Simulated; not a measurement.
## Cost against accuracy in the optics of YCl (model structure)

How far do the settings move the optical read-outs of YCl (model structure)? The structure is a model built here, which may or may not match a known phase.

Calculated with an electronic-structure code; DFT, PBE, plane-wave PAW, default files, scalar-relativistic, independent-particle optical response without local fields.

## Step 1: The structure

The cell holds 4 atoms: 2 Y and 2 Cl. Cell: a = 3.703 Å, b = 3.703 Å, c = 36.171 Å, α = 90.0°, β = 90.0°, γ = 60.0°. All Sc replaced by Y in a single layer of ScCl. Vacuum lies along c. The height across the vacuum is the one that the program set for its solve, not the one typed.

## Step 2: Relaxation

The structure was built or cut out here, so it is relaxed before any spectrum is computed.

This step: DFT, PBE, plane-wave PAW, default files, scalar-relativistic, relaxation.

input.yaml reads:

```yaml
crystal:
  lattice:
    - [3.70283088, 0.0, 0.0]
    - [1.85141544, 3.20674561, 0.0]
    - [0.0, 0.0, 21.801412]
  atoms:
    - { symbol: "Y", position: [0.66666667, 0.66666667, 0.43856383] }
    - { symbol: "Y", position: [0.33333333, 0.33333333, 0.56143617] }
    - { symbol: Cl, position: [0.0, 0.0, 0.35814385] }
    - { symbol: Cl, position: [0.0, 0.0, 0.64185615] }
  periodic: [true, true, false]
kpoints:
  mp_grid: { grid: [8, 8, 1] }
scf:
  occupations: { method: fermi_dirac, width: 0.05 }
hamiltonian:
  xc: pbe
  pseudopotentials: { kind: paw }
output:
  forces: true
  stress: true
relax:
  f_tol: 0.02
  max_steps: 50
  cell: {}
```

Command:

```
$ dft run input.yaml --threads 4 --pin off --max-ram 8192MiB --backend cpu --events-out ev --progress --plain --runs-dir out
```

Numbers of over 12 decimals in the logs are rounded to 6 here.

The log of the run:

```text
[...]
cell:  # Å, volume = 439.0998 Å³
    - [3.744020, 0.0, 0]
    - [1.872010, 3.242416, 0]
    - [0, 0, 36.170657]
  atoms:
    - { symbol: Y, position: [0.666667, 0.666667, 0.262057] }
    - { symbol: Y, position: [0.333333, 0.333333, 0.340681] }
    - { symbol: Cl, position: [-1.5870044321569093e-18, 0, 0.213672] }
    - { symbol: Cl, position: [1.5870044321569087e-18, 0, 0.389066] }
[key lines of the parts left out:]
SCF converged after 7 iterations
Free energy (F): -9862.258321 eV
Fermi energy:    -4.680377 eV
P = ½ c Tr σ = 0.0264 N/m
```

Run time: 12 s. Hardware: 4 threads of Intel Xeon Platinum 8488C (Sapphire Rapids), shared host; peak memory 0.8 GiB; 44 s of CPU time.

With the open boundary the program solves in a cell lengthened to 36.2 Å along the normal; volumes below are of that cell.

Relaxation path:

| step | energy less that of the first step (eV) | largest force component (eV/Å) | volume (Å³) |
| --- | --- | --- | --- |
| 1 | 0.0000 | 0.5790 | 429.49 |
| 2 | 0.0260 | 0.9296 | 436.17 |
| 3 | -0.0618 | 0.1285 | 435.25 |
| 4 | -0.0630 | 0.0712 | 435.74 |
| 5 | -0.0642 | 0.0079 | 437.78 |
| 6 | -0.0644 | 0.0085 | 439.10 |
| 7* | -0.0644 | 0.0085 | 439.10 |

Relaxation steps marked * repeat the geometry before them on a plane-wave basis chosen anew for their cell, so energy and pressure can jump there. Relaxation step 2 was tried and not accepted.

Forces are held to the 12 operations that the run works with; a distortion that breaks them can't arise in this run.

| cell as run | before | after | change |
| --- | --- | --- | --- |
| a (Å) | 3.703 | 3.744 | +1.1 % |
| b (Å) | 3.703 | 3.744 | +1.1 % |

The atoms that moved most (Å, along periodic axes as changes of fractional coordinates times the final cell, across vacuum about the mean position):

| atom | dx | dy | dz | length |
| --- | --- | --- | --- | --- |
| Y1 | 0.000 | 0.000 | -0.083 | 0.083 |
| Y2 | 0.000 | 0.000 | 0.083 | 0.083 |
| Cl3 | 0.000 | 0.000 | -0.079 | 0.079 |
| Cl4 | 0.000 | 0.000 | 0.079 | 0.079 |

The relaxed structure:

```xyz
4
Lattice="3.7440 0.0000 0.0000 1.8720 3.2424 0.0000 0.0000 0.0000 36.1707" Properties=species:S:1:pos:R:3
Y     3.7440    2.1616    9.4788
Y     1.8720    1.0808   12.3226
Cl    0.0000    0.0000    7.7286
Cl    0.0000    0.0000   14.0728
```

The relaxation ends with a largest force component of 0.0085 eV/Å.

## Step 3: Spectrum

The spectrum is a sum over vertical transitions between filled and empty bands at the fixed density, so many empty bands are needed.

This step: DFT, PBE, plane-wave PAW, default files, scalar-relativistic, independent-particle optical response without local fields.

input.yaml reads:

```yaml
crystal:
  lattice:
    - [3.7440196331, 0.0, 0.0]
    - [1.8720098165, 3.2424161145, 0.0]
    - [0.0, 0.0, 21.34]
  atoms:
    - { symbol: "Y", position: [0.6666666667, 0.6666666667, 0.4333672839] }
    - { symbol: "Y", position: [0.3333333333, 0.3333333333, 0.5666327161] }
    - { symbol: Cl, position: [0.0, 0.0, 0.3513561691] }
    - { symbol: Cl, position: [0.0, 0.0, 0.6486438309] }
kpoints:
  mp_grid: { grid: [11, 11, 1] }
scf:
  occupations: { method: fermi_dirac, width: 0.05 }
hamiltonian:
  xc: pbe
  pseudopotentials: { kind: paw }
output:
  optics:
    e_range: [0, 10]
    de: 0.05
    sigma: 0.05
    drude_damping: 0.03
    nscf_kmesh: { grid: [21, 21, 1] }
    bands: { spectra_wanted_up_to: 10 }
```

The log of the run:

```text
[...]
Crystal: 4 atoms, lattice volume = 259.061 Å³
Basis set: ecut = 420 eV, 5123 PW (Γ)
Bands: 22, of which v1, the nominal top of the filled ones, is band 18 counted from 1 (17 counted from 0)
[...]
k-points: 16 of 121
[...]
SCF 1 converged in 11 iterations: F = -9862.258100 eV  dr2 = 7.15e-12
[...]
SCF converged after 11 iterations
Free energy (F): -9862.258100 eV
[...]
Fermi energy:    0.592304 eV
[...]
(head of the table of spectra)
# intraband_term = drude
# n_periodic_directions = 2
# eps1_interband_at_0(xx yy zz xy xz yz) = 99.373168 99.373168 8.661725 -0.000000 -0.000000 0.000000
# eps1_interband_at_0_completed(xx yy zz) = 99.393939 99.393939 8.681798
# k_sum = mesh_cells
# eps2_relative_error = 0.0026
# drude_weight_relative_error = 0.0102
# eps1_interband_at_0_relative_error = 0.0095
# f_sum_interband_n_eff(xx yy zz) = 28.238800 28.238800 28.512060
# f_sum_interband_n_eff_momentum_only(xx yy zz) = 31.867628 31.867628 32.142131
# fermi_ev = 0.592229
# fermi_mp_grid = 21 21 1
# fermi_mp_shift = 0 0 0
# occupation_method = fermi_dirac
# smearing_width_ev = 5e-2
# drude_damping_ev = 3e-2
# drude_plasma_energy_squared_ev2(xx yy zz xy xz yz) = 1.005103 1.005103 0.000000 -0.000000 0.000000 0.000000
# drude_plasma_energy_ev(xx yy zz) = 1.002548 1.002548 0.000000
# f_sum_intraband_n_eff(xx yy zz) = 0.188841 0.188841 0.000000
# f_sum_n_eff(xx yy zz) = 28.427642 28.427642 28.512060 of n_electrons = 36.000000
```

Run time: 41 s. Hardware: 4 threads; peak memory 1.7 GiB; 2.6 min of CPU time.

Numbers from this step:

```
strongest absorbance peak                           : 5.441 eV
peak absorbance                                     : 15.45 %
bands summed                                        : 58
spectra valid up to                                 : 14.34 eV
program's estimate of the k-sum error in Im epsilon : 0.26 %
electrons in the f-sum                              : 28.43
```

The absorbance of the free sheet, E ∥ x or y has structure finer than the step of the table below, so its rows give means over 0.5 eV, whole bins alone (the curve runs from 0.3 to 10 eV). Peaks (eV: height): 2.40: 12.6, 5.45: 15.4, 5.70: 13.7, 6.15: 15.1, 7.00: 10.00, 7.80: 12.2, 8.90: 13.8.

Absorbance of the free sheet, E ∥ x or y against photon energy; means over each step:

| photon energy (eV) | absorbance of the free sheet, E ∥ x or y (%) |
| --- | --- |
| 1.0 | 0.398 |
| 1.5 | 1.21 |
| 2.0 | 2.83 |
| 2.5 | 10.4 |
| 3.0 | 8.38 |
| 3.5 | 3.48 |
| 4.0 | 3.17 |
| 4.5 | 5.48 |
| 5.0 | 7.18 |
| 5.5 | 13.0 |
| 6.0 | 12.7 |
| 6.5 | 5.80 |
| 7.0 | 9.01 |
| 7.5 | 8.73 |
| 8.0 | 10.6 |
| 8.5 | 10.7 |
| 9.0 | 12.8 |
| 9.5 | 10.4 |

## Step 4: Line width, 0.3 eV

Only the lines' width or shape changes, not the transitions.

input.yaml: that of step 3 with these lines changed.

```diff
@@ -21,3 +21,3 @@
     de: 0.05
-    sigma: 0.05
+    sigma: 0.3
     drude_damping: 0.03
```

The log of the run:

```text
[...]
Crystal: 4 atoms, lattice volume = 259.061 Å³
Basis set: ecut = 420 eV, 5123 PW (Γ)
Bands: 22, of which v1, the nominal top of the filled ones, is band 18 counted from 1 (17 counted from 0)
[...]
k-points: 16 of 121
[...]
SCF 1 converged in 11 iterations: F = -9862.258100 eV  dr2 = 7.15e-12
[...]
SCF converged after 11 iterations
Free energy (F): -9862.258100 eV
[...]
Fermi energy:    0.592304 eV
[...]
(head of the table of spectra)
# intraband_term = drude
# n_periodic_directions = 2
[...]
# eps1_interband_at_0_completed(xx yy zz) = 32.843154 32.843154 6.804562
# k_sum = mesh_cells
# eps2_relative_error = 0.0004
# drude_weight_relative_error = 0.0102
# eps1_interband_at_0_relative_error = 0.0178
# f_sum_interband_n_eff(xx yy zz) = 28.587352 28.587352 28.872224
# f_sum_interband_n_eff_momentum_only(xx yy zz) = 32.358193 32.358193 32.677787
# fermi_ev = 0.592229
# fermi_mp_grid = 21 21 1
# fermi_mp_shift = 0 0 0
# occupation_method = fermi_dirac
# smearing_width_ev = 5e-2
# drude_damping_ev = 3e-2
[...]
# drude_plasma_energy_ev(xx yy zz) = 1.002483 1.002483 0.000000
# f_sum_intraband_n_eff(xx yy zz) = 0.188817 0.188817 0.000000
# f_sum_n_eff(xx yy zz) = 28.776169 28.776169 28.872224 of n_electrons = 36.000000
```

Run time: 46 s. Hardware: 4 threads; peak memory 1.6 GiB.

Read-outs, printed or worked out from the files:

- strongest absorbance peak: 5.710 eV
- peak absorbance: 12.80 %
- bands summed: 62
- spectra valid up to: 14.92 eV
- program's estimate of the k-sum error in Im epsilon: 0.04 %
- electrons in the f-sum: 28.78

The absorbance of the free sheet has structure finer than the step of the table below, so its rows give means over 0.25 eV, whole bins alone (the curve runs from 0.3 to 10 eV). Peaks (eV: height): base run 2.400: 12.6, 5.450: 15.4, 5.700: 13.7, 6.150: 15.1, 7.000: 10.00, 7.800: 12.2, 8.900: 13.8; line width, 0.3 eV 2.650: 10.3, 5.700: 12.8, 9.000: 12.5.

The runs together. Absorbance of the free sheet against photon energy; means over each step:

| photon energy (eV) | base run (%) | line width, 0.3 eV (%) |
| --- | --- | --- |
| 0.50 | 2.16 | 5.57 |
| 0.75 | 0.779 | 2.02 |
| 1.00 | 0.368 | 0.657 |
| 1.25 | 0.334 | 0.604 |
| 1.50 | 1.24 | 1.19 |
| 1.75 | 2.16 | 2.07 |
| 2.00 | 2.76 | 3.52 |
| 2.25 | 6.44 | 6.64 |
| 2.50 | 11.1 | 9.62 |
| 2.75 | 10.5 | 9.99 |
| 3.00 | 8.46 | 8.31 |
| 3.25 | 4.94 | 5.71 |
| 3.50 | 3.35 | 3.85 |
| 3.75 | 2.85 | 3.19 |
| 4.00 | 3.30 | 3.31 |
| 4.25 | 3.58 | 4.03 |
| 4.50 | 5.40 | 5.56 |
| 4.75 | 8.19 | 7.15 |
| 5.00 | 6.79 | 7.89 |
| 5.25 | 9.31 | 9.86 |
| 5.50 | 13.4 | 12.2 |
| 5.75 | 12.9 | 12.7 |
| 6.00 | 12.9 | 12.0 |
| 6.25 | 8.83 | 9.49 |
| 6.50 | 5.85 | 7.11 |
| 6.75 | 7.12 | 7.39 |
| 7.00 | 9.34 | 8.43 |
| 7.25 | 7.86 | 8.42 |
| 7.50 | 8.29 | 9.01 |
| 7.75 | 11.4 | 10.3 |
| 8.00 | 10.1 | 10.6 |
| 8.25 | 10.8 | 10.7 |
| 8.50 | 10.7 | 10.9 |
| 8.75 | 11.5 | 11.7 |
| 9.00 | 13.2 | 12.4 |
| 9.25 | 11.8 | 11.8 |
| 9.50 | 10.5 | 10.5 |
| 9.75 | 8.93 | 9.22 |

The strongest peak goes from 5.44 to 5.71 eV, at about the same cost.

## Step 5: Another setting tried

In this try the input is made faulty on purpose, to show what that does.

input.yaml: that of step 4 with these lines changed.

```diff
@@ -14,2 +14,3 @@
   occupations: { method: fermi_dirac, width: 0.05 }
+  max_iter: 60
 hamiltonian:
@@ -21,3 +22,3 @@
     de: 0.05
-    sigma: 0.3
+    sigma: 0.05
     drude_damping: 0.03
@@ -25 +26,2 @@
     bands: { spectra_wanted_up_to: 10 }
+    scheme: tetrahedron
```

The log of the run:

```text
Error: YAML parse error: error: line 27 column 5: unknown variant `tetrahedron`, expected one of fermi_dirac, gaussian, methfessel_paxton
  --> <input>:27:5
   |
25 |     nscf_kmesh: { grid: [21, 21, 1] }
26 |     bands: { spectra_wanted_up_to: 10 }
27 |     scheme: tetrahedron
   |     ^ unknown variant `tetrahedron`, expected one of fermi_dirac, gaussian, methfessel_paxton
```

Wall time 0.03 s (4 threads); peak memory 0.031 GiB.

The run ended with an error.

The program's message: “Error: YAML parse error: error: line 27 column 5: unknown variant `tetrahedron`, expected one of fermi_dirac, gaussian, methfessel_paxton”

The change that led to it: output.optics.scheme = "tetrahedron".

The base run's input doesn't have this fault.

## Step 6: Functional LDA

The cell stays as it is, so only the potential changes with the functional.

This step: DFT, LDA, plane-wave PAW, default files, scalar-relativistic, independent-particle optical response without local fields.

input.yaml: that of step 5 with these lines changed.

```diff
@@ -14,5 +14,4 @@
   occupations: { method: fermi_dirac, width: 0.05 }
-  max_iter: 60
 hamiltonian:
-  xc: pbe
+  xc: lda
   pseudopotentials: { kind: paw }
@@ -26,2 +25 @@
     bands: { spectra_wanted_up_to: 10 }
-    scheme: tetrahedron
```

The log of the run:

```text
[...]
Crystal: 4 atoms, lattice volume = 259.061 Å³
Basis set: ecut = 420 eV, 5123 PW (Γ)
Bands: 22, of which v1, the nominal top of the filled ones, is band 18 counted from 1 (17 counted from 0)
[...]
k-points: 16 of 121
[...]
SCF 1 converged in 12 iterations: F = -9585.051245 eV  dr2 = 6.38e-13
[...]
SCF converged after 12 iterations
Free energy (F): -9585.051245 eV
[...]
Fermi energy:    0.333985 eV
[...]
(head of the table of spectra)
# intraband_term = drude
# n_periodic_directions = 2
[...]
# eps1_interband_at_0_completed(xx yy zz) = 95.556518 95.556518 8.986148
# k_sum = mesh_cells
# eps2_relative_error = 0.0025
# drude_weight_relative_error = 0.0088
# eps1_interband_at_0_relative_error = 0.0077
# f_sum_interband_n_eff(xx yy zz) = 28.146375 28.146375 28.452827
# f_sum_interband_n_eff_momentum_only(xx yy zz) = 31.856387 31.856387 32.193068
# fermi_ev = 0.333940
# fermi_mp_grid = 21 21 1
# fermi_mp_shift = 0 0 0
# occupation_method = fermi_dirac
# smearing_width_ev = 5e-2
# drude_damping_ev = 3e-2
[...]
# drude_plasma_energy_ev(xx yy zz) = 0.964889 0.964889 0.000000
# f_sum_intraband_n_eff(xx yy zz) = 0.174921 0.174921 0.000000
# f_sum_n_eff(xx yy zz) = 28.321295 28.321295 28.452827 of n_electrons = 36.000000
```

Wall time 41 s (4 threads); peak memory 1.6 GiB.

Read-outs, printed or worked out from the files:

| Item | Value |
| --- | --- |
| strongest absorbance peak | 6.039 eV |
| peak absorbance | 15.25 % |
| bands summed | 57 |
| spectra valid up to | 14.04 eV |
| program's estimate of the k-sum error in Im epsilon | 0.25 % |
| electrons in the f-sum | 28.32 |

The absorbance of the free sheet has structure finer than the step of the table below, so its rows give means over 0.25 eV, whole bins alone (the curve runs from 0.3 to 10 eV). Peaks (eV: height): base run 2.400: 12.6, 5.450: 15.4, 5.700: 13.7, 6.150: 15.1, 7.000: 10.00, 7.800: 12.2, 8.900: 13.8; functional LDA 2.350: 12.3, 2.700: 12.3, 5.300: 14.3, 5.600: 14.9, 6.050: 15.2, 8.300: 12.2, 8.850: 13.1.

The runs together. Absorbance of the free sheet against photon energy; means over each step:

| photon energy (eV) | base run (%) | functional LDA (%) |
| --- | --- | --- |
| 0.50 | 2.16 | 2.73 |
| 0.75 | 0.779 | 0.824 |
| 1.00 | 0.368 | 0.364 |
| 1.25 | 0.334 | 0.516 |
| 1.50 | 1.24 | 1.51 |
| 1.75 | 2.16 | 2.45 |
| 2.00 | 2.76 | 2.71 |
| 2.25 | 6.44 | 8.12 |
| 2.50 | 11.1 | 10.7 |
| 2.75 | 10.5 | 11.2 |
| 3.00 | 8.46 | 7.90 |
| 3.25 | 4.94 | 4.50 |
| 3.50 | 3.35 | 3.22 |
| 3.75 | 2.85 | 2.85 |
| 4.00 | 3.30 | 3.34 |
| 4.25 | 3.58 | 3.80 |
| 4.50 | 5.40 | 5.91 |
| 4.75 | 8.19 | 9.05 |
| 5.00 | 6.79 | 6.82 |
| 5.25 | 9.31 | 13.0 |
| 5.50 | 13.4 | 13.5 |
| 5.75 | 12.9 | 13.3 |
| 6.00 | 12.9 | 13.1 |
| 6.25 | 8.83 | 6.53 |
| 6.50 | 5.85 | 6.16 |
| 6.75 | 7.12 | 8.54 |
| 7.00 | 9.34 | 9.36 |
| 7.25 | 7.86 | 7.69 |
| 7.50 | 8.29 | 10.4 |
| 7.75 | 11.4 | 11.0 |
| 8.00 | 10.1 | 11.1 |
| 8.25 | 10.8 | 11.8 |
| 8.50 | 10.7 | 10.4 |
| 8.75 | 11.5 | 12.7 |
| 9.00 | 13.2 | 12.6 |
| 9.25 | 11.8 | 11.1 |
| 9.50 | 10.5 | 9.55 |
| 9.75 | 8.93 | 8.07 |

The strongest peak goes from 5.44 to 6.04 eV, at about the same cost.

## Step 7: Functional r2SCAN

r2SCAN is a meta-GGA; through the kinetic-energy density it tends to open gaps somewhat over a GGA.

This step: DFT, r2SCAN, plane-wave PAW, default files, scalar-relativistic, independent-particle optical response without local fields.

input.yaml: that of step 6 with these lines changed.

```diff
@@ -15,3 +15,3 @@
 hamiltonian:
-  xc: lda
+  xc: r2scan
   pseudopotentials: { kind: paw }
```

The log of the run:

```text
[...]
Crystal: 4 atoms, lattice volume = 259.061 Å³
Basis set: ecut = 500 eV, 6545 PW (Γ), exchange–correlation on 120×120×640 points (64 copies of the dense FFT grid, shifted against one another)
Bands: 22, of which v1, the nominal top of the filled ones, is band 18 counted from 1 (17 counted from 0)
[...]
k-points: 16 of 121
[...]
SCF 1 converged in 12 iterations: F = -9893.297538 eV  dr2 = 4.12e-12
[...]
SCF converged after 12 iterations
Free energy (F): -9893.297538 eV
[...]
Fermi energy:    0.587189 eV
[...]
(head of the table of spectra)
# intraband_term = drude
# n_periodic_directions = 2
[...]
# eps1_interband_at_0_completed(xx yy zz) = 121.071211 121.071211 7.747411
# k_sum = mesh_cells
# eps2_relative_error = 0.0010
# drude_weight_relative_error = 0.0056
# eps1_interband_at_0_relative_error = 0.0037
# f_sum_interband_n_eff(xx yy zz) = 29.292373 29.292373 29.742064
# f_sum_interband_n_eff_momentum_only(xx yy zz) = 29.985259 29.985259 30.440529
# fermi_ev = 0.587237
# fermi_mp_grid = 21 21 1
# fermi_mp_shift = 0 0 0
# occupation_method = fermi_dirac
# smearing_width_ev = 5e-2
# drude_damping_ev = 3e-2
[...]
# drude_plasma_energy_ev(xx yy zz) = 1.158207 1.158207 0.000000
# f_sum_intraband_n_eff(xx yy zz) = 0.252034 0.252034 0.000000
# f_sum_n_eff(xx yy zz) = 29.544407 29.544407 29.742064 of n_electrons = 36.000000
```

The job ended after 96 s (4 threads; peak memory 2.3 GiB).

Read-outs, printed or worked out from the files:

```
strongest absorbance peak                           : 6.590 eV
peak absorbance                                     : 17.83 %
bands summed                                        : 56
spectra valid up to                                 : 14.13 eV
program's estimate of the k-sum error in Im epsilon : 0.1 %
electrons in the f-sum                              : 29.54
```

(Part 1 of 2 ends here.)

[Logs are printed without paths, hosts, clocks, repeated set-up lines and the standing remarks that a program may print on its own settings, such as how far it seeks lower states.]

[Hosts, paths, dates, database ids (printed as entryN), source tags and the programs' standing remarks are cut or masked in the printed files.]
